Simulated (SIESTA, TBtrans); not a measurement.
# Transport through point contact of two Pt(111) tips, apexes (Pt and Pt) 2.81 Å apart as built, 3 x 3 cell (relaxed at zero bias, lead layers held), part 2 of 3

The experiment to be met: the conductance histogram of clean platinum break junctions at 4.2 K has a large peak at 1.4 to 1.8 G0, from contacts of one atom (Measurement of the conductance of a hydrogen molecule (2002), arXiv cond-mat/0208407). Aim: how much does the transmission of point contact of two Pt(111) tips, apexes (Pt and Pt) 2.81 Å apart as built, 3 x 3 cell (relaxed at zero bias, lead layers held) hang on the level of theory, and what does each level cost? The current runs along the third cell vector; the first and last atoms are layers of the leads.

SIESTA 5.4.2 and TBtrans 5.4.2; PBE, numerical atomic orbitals (SZP), PseudoDojo norm-conserving files converted to PSML; other levels are named step by step (the session's first sound run).

So far. Step 2 (Relaxation with the leads held): The path lists 10 of the run's 12 geometries, picked evenly, with step numbers rebuilt afterwards that can be off by one. From the first geometry to the last the energy changes by -0.479 eV. Step 3 (The electrode): SIESTA lists orbital radii in bohr. The longest on the lead's atoms, 6.39 bohr, is 3.38 Å, so two such orbitals overlap up to 6.77 Å; the nearest atoms of layers two apart are 9.31 Å apart.

### Step 4. Self-consistent junction, 0 V, case PBE, SZP, periodic

This step: PBE, numerical atomic orbitals (SZP), PseudoDojo norm-conserving files converted to PSML; periodic run of the junction (SIESTA 5.4.2).

System of this step: point contact of two Pt(111) tips, apexes (Pt and Pt) 2.81 Å apart as built, 3 x 3 cell as built, then relaxed. The cell holds 71 atoms: 71 Pt. Cell: a = 8.422 Å, b = 8.422 Å, c = 25.502 Å, α = 90.0°, β = 90.0°, γ = 60.0°. Regions: left electrode layer, 27 atoms (27 Pt); scattering region, 17 atoms (17 Pt); right electrode layer, 27 atoms (27 Pt). The structure's axis is c.

The junction runs as a periodic cell, and its Hamiltonian is saved for the transmission.

Input file DEV.fdf:

```
SystemLabel DEV
NumberOfAtoms 71
NumberOfSpecies 1
%block ChemicalSpeciesLabel
  1 78 Pt
%endblock ChemicalSpeciesLabel
LatticeConstant 1.0 Ang
%block LatticeVectors
  8.421642 0.000000 0.000000
  4.210821 7.293356 0.000000
  0.000000 0.000000 25.501598
%endblock LatticeVectors
AtomicCoordinatesFormat Ang
%block AtomicCoordinatesAndAtomicSpecies
  0.000000 0.000000 1.146040 1
  1.403607 2.431119 1.146040 1
  2.807214 4.862237 1.146040 1
  2.807214 0.000000 1.146040 1
  4.210821 2.431119 1.146040 1
  5.614428 4.862237 1.146040 1
  5.614428 0.000000 1.146040 1
  7.018035 2.431119 1.146040 1
  8.421642 4.862237 1.146040 1
  1.403607 0.810373 3.438121 1
  2.807214 3.241491 3.438121 1
  4.210821 5.672610 3.438121 1
  4.210821 0.810373 3.438121 1
  5.614428 3.241491 3.438121 1
  7.018035 5.672610 3.438121 1
  7.018035 0.810373 3.438121 1
  8.421642 3.241491 3.438121 1
  9.825249 5.672610 3.438121 1
  2.807214 1.620746 5.730201 1
  4.210821 4.051864 5.730201 1
  5.614428 6.482983 5.730201 1
  5.614428 1.620746 5.730201 1
  7.018035 4.051864 5.730201 1
  8.421642 6.482983 5.730201 1
  8.421642 1.620746 5.730201 1
  9.825249 4.051864 5.730201 1
  11.228856 6.482983 5.730201 1
  4.258509 2.458651 7.913600 1
  5.612011 4.806151 7.913886 1
  6.968254 2.457068 7.913886 1
  5.614371 3.241458 10.080183 1
  5.617167 3.243073 13.108965 1
  4.267040 2.463577 15.274618 1
  5.612581 4.804809 15.277810 1
  6.967375 2.458232 15.277809 1
  2.807214 1.620746 17.479316 1
  4.210821 4.051864 17.479316 1
  5.614428 6.482983 17.479316 1
  5.614428 1.620746 17.479316 1
  7.018035 4.051864 17.479316 1
  8.421642 6.482983 17.479316 1
  8.421642 1.620746 17.479316 1
  9.825249 4.051864 17.479316 1
  11.228856 6.482983 17.479316 1
  0.000000 0.000000 19.771396 1
  1.403607 2.431119 19.771396 1
  2.807214 4.862237 19.771396 1
  2.807214 0.000000 19.771396 1
  4.210821 2.431119 19.771396 1
  5.614428 4.862237 19.771396 1
  5.614428 0.000000 19.771396 1
  7.018035 2.431119 19.771396 1
  8.421642 4.862237 19.771396 1
  1.403607 0.810373 22.063477 1
  2.807214 3.241491 22.063477 1
  4.210821 5.672610 22.063477 1
  4.210821 0.810373 22.063477 1
  5.614428 3.241491 22.063477 1
  7.018035 5.672610 22.063477 1
  7.018035 0.810373 22.063477 1
  8.421642 3.241491 22.063477 1
  9.825249 5.672610 22.063477 1
  2.807214 1.620746 24.355557 1
  4.210821 4.051864 24.355557 1
  5.614428 6.482983 24.355557 1
  5.614428 1.620746 24.355557 1
  7.018035 4.051864 24.355557 1
  8.421642 6.482983 24.355557 1
  8.421642 1.620746 24.355557 1
  9.825249 4.051864 24.355557 1
  11.228856 6.482983 24.355557 1
%endblock AtomicCoordinatesAndAtomicSpecies
XC.Functional GGA
XC.Authors PBE
PAO.BasisSize SZP
PAO.EnergyShift 0.01 Ry
PAO.SplitNorm 0.15
Mesh.Cutoff 250 Ry
ElectronicTemperature 300 K
Spin non-polarized
MaxSCFIterations 200
SCF.MustConverge true
SCF.DM.Tolerance 0.0001
SCF.H.Tolerance 0.001 eV
SCF.Mixer.Method Pulay
SCF.Mixer.Weight 0.05
SCF.Mixer.History 10
WriteMullikenPop 1
%block kgrid.MonkhorstPack
  3 0 0 0.0
  0 3 0 0.0
  0 0 1 0.0
%endblock kgrid.MonkhorstPack
%block TS.Elecs
  Left
  Right
%endblock TS.Elecs
%block TS.Elec.Left
  HS ELEC.TSHS
  chemical-potential Left
  semi-inf-direction -A3
  electrode-position 1
  bulk false
  Eta 0.0001 eV
  Out-of-core true
  tbt.Out-of-core false
%endblock TS.Elec.Left
%block TS.Elec.Right
  HS ELEC.TSHS
  chemical-potential Right
  semi-inf-direction +A3
  electrode-position end -1
  bulk false
  Eta 0.0001 eV
  Out-of-core true
  tbt.Out-of-core false
%endblock TS.Elec.Right
%block TS.ChemPots
  Left
  Right
%endblock TS.ChemPots
%block TS.ChemPot.Left
  mu V/2
  contour.eq
    begin
      C-Left
      T-Left
    end
%endblock TS.ChemPot.Left
%block TS.Contour.C-Left
  part circle
  from -120.0 eV + V/2 to -10 kT + V/2
  points 40
  method g-legendre
%endblock TS.Contour.C-Left
%block TS.Contour.T-Left
  part tail
  from prev to inf
  points 10
  method g-fermi
%endblock TS.Contour.T-Left
%block TS.ChemPot.Right
  mu -V/2
  contour.eq
    begin
      C-Right
      T-Right
    end
%endblock TS.ChemPot.Right
%block TS.Contour.C-Right
  part circle
  from -120.0 eV - V/2 to -10 kT - V/2
  points 40
  method g-legendre
%endblock TS.Contour.C-Right
%block TS.Contour.T-Right
  part tail
  from prev to inf
  points 10
  method g-fermi
%endblock TS.Contour.T-Right
TS.Elecs.Neglect.Principal true
TS.Contours.Eq.Pole 2.5 eV
%block TS.Contours.nEq
  neq
%endblock TS.Contours.nEq
%block TS.Contour.nEq.neq
  part line
  from -|V|/2 - 5 kT to |V|/2 + 5 kT
  delta 0.02 eV
  method mid-rule
%endblock TS.Contour.nEq.neq
SaveElectrostaticPotential true
DM.UseSaveDM true
SolutionMethod diagon
TS.HS.Save true
```

Command:

```console
> OMP_NUM_THREADS=1 mpirun -n 8 siesta DEV.fdf > periodic.scf0.out
```

The program printed:

```text
[set-up: chosen lines alone; mixer, timer, moment and ruler lines and repeats of a warning are left out throughout]
                           *  WELCOME TO SIESTA  *
reinit: Reading from file DEV.fdf
reinit: System Label: DEV
Semicore shell(s) with  8 electrons included in the valence for Pt
# WARNING: This information might be incomplete!
siesta: System type = bulk
initatomlists: Number of atoms, orbitals, and projectors:     71   923  2272
redata: Spin configuration                          = none
redata: Mesh Cutoff                                 =   250.0000 Ry
redata: Max. number of SCF Iter                     =      200
Total number of electrons:  1278.000000
siesta: k-grid: Number of k-points = 5
Attempting to read DM from file... Failed...
InitMesh: MESH = 72 x 72 x 250 = 1296000
InitMesh: Mesh cutoff (required, used) =   250.000   265.612 Ry
[...]
iscf     Eharris(eV)        E_KS(eV)     FreeEng(eV)     dDmax    Ef(eV) dHmax(eV)
   scf:    1  -249092.499654  -251142.234231  -251142.480290  0.682509  0.289928 92.569068
   scf:    2  -202587.780345  -237925.311113  -237925.431347  1.806511 -0.149402385.229128
   scf:    3  -251883.953548  -252035.099113  -252035.366080  1.745910 -0.376288 25.523366
   scf:    4  -251965.862395  -252003.134428  -252003.396216  0.024393 -0.352591 32.584679
   scf:    5  -251999.195182  -252002.555934  -252002.820009  0.018146 -0.336952 28.953701
   scf:    6  -251332.025971  -251955.746409  -251956.023425  0.547354 -1.561809 31.815071
   scf:    7  -251891.735316  -251963.138362  -251963.462503  0.543077 -1.674963 46.197562
   scf:    8  -252089.195953  -252128.426151  -252128.739987  0.325157 -1.932905 19.221088
   scf:    9  -252063.350594  -252152.742942  -252153.053001  0.244520 -2.309281 15.425945
   scf:   10  -251975.939318  -252136.801546  -252137.130618  0.168502 -2.632515 23.138188
   scf:   11  -251991.537118  -252148.862575  -252149.171103  0.126432 -2.842484 19.031352
   scf:   12  -252173.705964  -252186.309052  -252186.629231  0.070688 -2.888880  3.228174
   scf:   13  -252180.972066  -252186.811782  -252187.140848  0.044641 -2.934803  3.493757
   scf:   14  -252189.707547  -252188.790677  -252189.124572  0.023859 -2.953558  0.990842
   scf:   15  -252188.870434  -252188.985784  -252189.323834  0.012550 -2.967042  0.600191
   scf:   16  -252188.983101  -252189.008879  -252189.347379  0.004243 -2.970139  0.173493
   scf:   17  -252189.010193  -252189.015756  -252189.354744  0.003574 -2.971031  0.147128
   scf:   18  -252189.017536  -252189.017105  -252189.356340  0.000967 -2.971526  0.068563
   scf:   19  -252189.018159  -252189.017710  -252189.357289  0.000638 -2.970877  0.054720
   scf:   20  -252189.018264  -252189.018068  -252189.357985  0.000710 -2.970314  0.061638
   scf:   21  -252189.018445  -252189.018360  -252189.358691  0.000927 -2.968571  0.035975
   scf:   22  -252189.018099  -252189.018265  -252189.358937  0.000561 -2.968056  0.036454
   scf:   23  -252189.018192  -252189.018236  -252189.359059  0.000221 -2.968571  0.027038
   scf:   24  -252189.017914  -252189.018101  -252189.359212  0.000382 -2.969581  0.009262
   scf:   25  -252189.017891  -252189.017999  -252189.359244  0.000145 -2.969925  0.006734
   scf:   26  -252189.017794  -252189.017898  -252189.359263  0.000117 -2.970258  0.007720
   scf:   27  -252189.017737  -252189.017821  -252189.359277  0.000108 -2.970457  0.002693
   scf:   28  -252189.017770  -252189.017796  -252189.359281  0.000032 -2.970516  0.001625
   scf:   29  -252189.017675  -252189.017736  -252189.359288  0.000088 -2.970485  0.002003
   scf:   30  -252189.017691  -252189.017714  -252189.359289  0.000034 -2.970487  0.001455
   scf:   31  -252189.017694  -252189.017704  -252189.359290  0.000014 -2.970510  0.000710
SCF Convergence by DM+H criterion
max |DM_out - DM_in|         :     0.0000142455
max |H_out - H_in|      (eV) :     0.0007100145
SCF cycle converged after 31 iterations
[...]
siesta: E_KS(eV) =          -252189.0177
[...]
Max    0.955902    constrained
[...]
siesta: Final energy (eV):
siesta:  Band Struct. =  -42409.069640
siesta:       Kinetic =   71764.152658
siesta:       Hartree =  424140.897246
siesta:         Edftu =       0.000000
siesta:       Eso     =       0.000000
siesta:    Ext. field =       0.000000
siesta:         Exch. =  -43058.211569
siesta:         Corr. =   -2772.499325
siesta:     Bulk bias =       0.000000
siesta:   Exch.-corr. =  -45830.710894
siesta:  Ion-electron = -929629.719206
siesta:       Ion-ion =  227366.362493
siesta:       Ekinion =       0.000000
siesta: D3 dispersion =       0.000000
siesta:         Total = -252189.017704
siesta:         Fermi =      -2.970510
[...]
WARNING: BASIS_ENTHALPY and BASIS_HARRIS_ENTHALPY files are deprecated. They will be removed in future releases.
[...]
dhscf: Vacuum level (max, mean) =    1.962773    1.750911 eV
[...]
Job completed
Job completed
```

Elapsed: 2.3 min, on 8 MPI ranks of Arm Neoverse V1, shared host; peak memory 1.8 GiB.

Numbers from this step:

| Quantity | Value |
| --- | --- |
| free energy | -252189.3593 eV |
| Fermi energy | -2.971 eV |
| orbitals | 923 |

This run is periodic; the leads' self-energies come in only at the next step. The largest force on an atom between the electrode layers is 0.76 eV/Å; atoms there that the relaxation held count too.

### Step 5. T(E) at 0 V, case PBE, SZP, periodic

This step: PBE, numerical atomic orbitals (SZP), PseudoDojo norm-conserving files converted to PSML; Hamiltonian of the periodic cell between leads' self-energies (TBtrans 5.4.2).

T(E) comes from the Green function of the saved Hamiltonian with both leads attached, energy by energy.

Input file TBT.fdf:

```
TS.Voltage 0 eV
TBT.HS DEV.TSHS
%block TBT.k
  4 0 0 0.0
  0 4 0 0.0
  0 0 1 0.0
%endblock TBT.k
%block TBT.Contour.line
  from -0.62 eV to 0.62 eV
  delta 0.04 eV
  method mid-rule
%endblock TBT.Contour.line
TBT.T.Bulk true
TBT.DOS.Gf true
TBT.T.Eig 5
TBT.Elecs.Eta 0.0001 eV
%include DEV.fdf
```

Command:

```console
> OMP_NUM_THREADS=1 mpirun -n 8 tbtrans TBT.fdf > periodic.tbt0.out
```

The program printed:

```text
[set-up: chosen lines alone; mixer, timer, moment and ruler lines and repeats of a warning are left out throughout]
                           *  WELCOME TO TBtrans  *
reinit: Reading from file TBT.fdf
reinit: System Label: DEV
tbt: Number of transport k-points = 10
tbt: Electronic temperature (reference)             =  300.0000 K
tbt: No applied bias
tbt:           >> Electrodes <<
tbt: >> Left
tbt:   Chemical shift                               =    0.000000 eV
tbt:   Electronic temperature                       =  300.000000 K
tbt:   Electrode self-energy imaginary Eta          =  0.1000E-03 eV
tbt: >> Right
tbt:   Chemical shift                               =    0.000000 eV
tbt:   Electronic temperature                       =  300.000000 K
tbt:   Electrode self-energy imaginary Eta          =  0.1000E-03 eV
ts:              >> TBtrans contour <<
 Left principal cell is perfect!
 Right principal cell is perfect!
Region (17): [A]-device
  [ 28 -- 44 ]
  [ 1 -- 27 ]
  [ 28 -- 31 ]
  [ 45 -- 71 ]
  [ 33 -- 44 ]
Region (3): [TRI] device region
tbt: [memory] sum of electrode and sparse: 31.198 MB
tbt: Estimated file size of DEV.TBT.nc: 1.111 MB
[...]
Currents (ensure entire Fermi function window):
Left -> Right, V [V] / I [A]:  0.00000     V /  0.00000     A
Left -> Right, V [V] / P [W]:  0.00000     V /  0.00000     W
```

Run time: 3.2 min. Hardware: 8 MPI ranks; peak memory 0.8 GiB.

Numbers from this step:

```
transmission at the Fermi level : 2.007
open channels of the lead       : 16.23
conductance                     : 2.116 G₀
```

One spin. Table of transmission by energy, zero at the Fermi level:

```csv
energy (eV),transmission
-0.600,1.28
-0.560,1.19
-0.520,1.11
-0.480,1.18
-0.440,1.16
-0.400,1.23
-0.360,1.34
-0.320,1.61
-0.280,1.94
-0.240,2.13
-0.200,2.32
-0.160,2.54
-0.120,2.70
-0.080,2.51
-0.040,2.18
0.000,2.01
0.040,2.09
0.080,2.16
0.120,1.67
0.160,1.35
0.200,1.22
0.240,1.12
0.280,1.07
0.320,1.05
0.360,1.03
0.400,1.02
0.440,1.01
0.480,1.00
0.520,1.00
0.560,1.01
0.600,1.01
```

At the mean Fermi level; k in fractions of b1, b2. Transmission by k:

```csv
k1,k2,weight,t
-0.25,2.19e-17,0.125,2.615
0,0,0.0625,1.827
0.5,-4.38e-17,0.0625,1.935
-0.25,0.25,0.125,1.455
0,0.25,0.125,2.615
0.25,0.25,0.125,2.63
0.5,0.25,0.125,1.46
-0.25,0.5,0.125,1.46
0,0.5,0.0625,1.935
0.5,0.5,0.0625,1.941
```

One spin. Table of open channels of the lead by energy, zero at the Fermi level:

energy (eV), open channels of the lead and a bar from the least value:
```
   -0.600       14.6 ####################
   -0.560       14.6 ####################
   -0.520       13.9 ##################
   -0.480       14.6 ####################
   -0.440       16.9 ##########################
   -0.400       16.1 ########################
   -0.360       16.5 #########################
   -0.320       17.2 ##########################
   -0.280       17.6 ###########################
   -0.240       17.6 ###########################
   -0.200       17.2 ##########################
   -0.160       18.7 ##############################
   -0.120       18.7 ##############################
   -0.080       16.6 #########################
   -0.040       16.6 #########################
    0.000       16.2 ########################
    0.040       13.2 #################
    0.080       12.2 ##############
    0.120       11.8 #############
    0.160       11.1 ############
    0.200       11.8 #############
    0.240        9.2 #######
    0.280        7.7 ####
    0.320        7.3 ###
    0.360        7.3 ###
    0.400        8.1 ####
    0.440        6.2 
    0.480        6.9 ##
    0.520        7.7 ####
    0.560        6.9 ##
    0.600        6.9 ##
```

The eigenchannel transmission by energy, zero at the Fermi level:

```csv
energy (eV),channel 1,channel 2,channel 3,channel 4,channel 5
-0.600,0.921,0.234,0.112,0.00851,0.00276
-0.560,0.912,0.193,0.0706,0.00668,0.00233
-0.520,0.861,0.168,0.0713,0.00598,0.00180
-0.440,0.813,0.241,0.104,0.00426,0.00157
-0.400,0.825,0.275,0.129,0.00382,0.00101
-0.360,0.858,0.304,0.168,0.00380,9.3e-4
-0.320,0.875,0.469,0.259,0.00354,9.4e-4
-0.280,0.914,0.635,0.390,0.00288,0.00104
-0.200,0.892,0.778,0.643,0.00244,9.8e-4
-0.160,0.945,0.851,0.737,0.00230,9.4e-4
-0.120,0.972,0.901,0.819,0.00209,9.3e-4
-0.080,0.980,0.910,0.613,0.00172,0.00119
-0.040,0.973,0.748,0.457,0.00270,0.00124
0.000,0.949,0.592,0.460,0.00322,0.00148
0.040,0.943,0.644,0.494,0.00299,0.00113
0.080,0.942,0.702,0.513,0.00191,6.8e-4
0.120,0.978,0.460,0.233,0.00112,4.6e-4
0.160,0.950,0.266,0.131,6.4e-4,2.1e-4
0.200,0.938,0.182,0.100,3.4e-4,1.2e-4
0.280,0.949,0.0922,0.0268,9.8e-5,3.0e-5
0.320,0.954,0.0719,0.0202,6.2e-5,1.9e-5
0.360,0.957,0.0557,0.0187,4.3e-5,1.4e-5
0.400,0.961,0.0441,0.0193,3.0e-5,9.9e-6
0.440,0.959,0.0353,0.0156,2.1e-5,2.5e-6
0.520,0.948,0.0376,0.0187,3.4e-5,1.9e-6
0.560,0.948,0.0399,0.0240,2.7e-5,1.5e-6
0.600,0.948,0.0367,0.0207,3.0e-5,1.1e-6
```

The conductance is 2.12 G0. The largest eigenchannels at the Fermi level pass 0.95, 0.59 and 0.46 (means over the transverse mesh). By hand: With G0 = 2e²/h = 77.48 µS, G = 2.12 × 77.48 µS = 164 µS, a resistance of 6.10 kΩ a cell.

### Step 6. The junction at zero bias, case basis SZ

This step: PBE, numerical atomic orbitals (SZ), PseudoDojo norm-conserving files converted to PSML; periodic run of the junction (SIESTA 5.4.2).

Changed here: basis SZ. A smaller basis is cheaper as a rule and a larger one more complete; the conductance shows what that is worth. The electrode was run again at this level first.

DEV.fdf: that of step 4 with these lines changed.

```diff
@@ -88,3 +88,3 @@
 XC.Authors PBE
-PAO.BasisSize SZP
+PAO.BasisSize SZ
 PAO.EnergyShift 0.01 Ry
```

Command:

```console
> OMP_NUM_THREADS=1 mpirun -n 8 siesta DEV.fdf > sz.scf0.out
```

The program printed:

```text
[...]
initatomlists: Number of atoms, orbitals, and projectors:     71   710  2272
siesta: k-grid: Number of k-points = 5
Attempting to read DM from file... Failed...
InitMesh: MESH = 72 x 72 x 250 = 1296000
[...]
iscf     Eharris(eV)        E_KS(eV)     FreeEng(eV)     dDmax    Ef(eV) dHmax(eV)
[...]
scf:   27  -251950.056956  -251950.056959  -251950.359928  0.000019 -0.352312  0.002803
   scf:   28  -251950.056961  -251950.056960  -251950.359928  0.000026 -0.352245  0.002362
   scf:   29  -251950.056958  -251950.056959  -251950.359929  0.000030 -0.352119  0.001442
   scf:   30  -251950.056945  -251950.056952  -251950.359929  0.000052 -0.351968  0.000702
[...]
SCF Convergence by DM+H criterion
max |DM_out - DM_in|         :     0.0000524149
max |H_out - H_in|      (eV) :     0.0007020159
SCF cycle converged after 30 iterations
siesta:         Total = -251950.056952
siesta:         Fermi =      -0.351968
dhscf: Vacuum level (max, mean) =    1.076890    1.001774 eV
Job completed
```

The job ended after 75 s (8 MPI ranks; peak memory 1.6 GiB).

### Step 7. Transmission at zero bias, case basis SZ

This step: PBE, numerical atomic orbitals (SZ), PseudoDojo norm-conserving files converted to PSML; Hamiltonian of the periodic cell between leads' self-energies (TBtrans 5.4.2).

TBT.fdf is that of step 5.

Command:

```console
> OMP_NUM_THREADS=1 mpirun -n 8 tbtrans TBT.fdf > sz.tbt0.out
```

The program printed:

```text
[set-up: chosen lines alone; mixer, timer, moment and ruler lines and repeats of a warning are left out throughout]
                           *  WELCOME TO TBtrans  *
reinit: Reading from file TBT.fdf
reinit: System Label: DEV
tbt: Number of transport k-points = 10
tbt: Electronic temperature (reference)             =  300.0000 K
tbt: No applied bias
tbt:           >> Electrodes <<
tbt: >> Left
tbt:   Chemical shift                               =    0.000000 eV
tbt:   Electronic temperature                       =  300.000000 K
[...]
tbt:   Electronic temperature                       =  300.000000 K
tbt:   Electrode self-energy imaginary Eta          =  0.1000E-03 eV
ts:              >> TBtrans contour <<
 Left principal cell is perfect!
 Right principal cell is perfect!
Region (17): [A]-device
  [ 28 -- 44 ]
  [ 1 -- 27 ]
  [ 28 -- 31 ]
  [ 45 -- 71 ]
  [ 33 -- 44 ]
Region (3): [TRI] device region
tbt: [memory] sum of electrode and sparse: 15.844 MB
tbt: Estimated file size of DEV.TBT.nc: 878.605 kB
[...]
Currents (ensure entire Fermi function window):
Left -> Right, V [V] / I [A]:  0.00000     V /  0.00000     A
Left -> Right, V [V] / P [W]:  0.00000     V /  0.00000     W
```

Elapsed: 87 s, on 8 MPI ranks; peak memory 0.55 GiB.

One spin. Table of transmission by energy, zero at the Fermi level:

energy (eV), transmission and a bar from the least value:
```
   -0.600       1.11 ######
   -0.560       1.09 ######
   -0.520       1.07 #####
   -0.480       1.10 ######
   -0.440       1.15 #######
   -0.400       0.99 ####
   -0.360       1.09 #####
   -0.320       1.13 ######
   -0.280       1.19 ########
   -0.240       1.33 ##########
   -0.200       1.55 ###############
   -0.160       1.90 #####################
   -0.120       2.32 #############################
   -0.080       2.35 ##############################
   -0.040       2.18 ###########################
    0.000       1.95 ######################
    0.040       1.83 ####################
    0.080       1.89 #####################
    0.120       1.12 ######
    0.160       0.99 ####
    0.200       0.95 ###
    0.240       0.94 ###
    0.280       0.91 ##
    0.320       0.89 ##
    0.360       0.87 #
    0.400       0.85 #
    0.440       0.84 #
    0.480       0.83 #
    0.520       0.82 
    0.560       0.81 
    0.600       0.81
```

The conductance is 1.99 G0, 6.2 % under that of the case PBE, SZP, periodic. The largest eigenchannels at the Fermi level pass 0.86, 0.68 and 0.42 (means over the transverse mesh).

(Continued in part 3 of 3.)

[Logs are printed without paths, hosts, clocks, repeated set-up lines and the standing remarks that a program may print on its own settings, such as how far it seeks lower states.]

[Hosts, paths, dates, database ids (printed as entryN), source tags and the programs' standing remarks are cut or masked in the printed files.]

[The hand estimate by Mott's formula is printed only where it lies within 25 % of the full integral.]
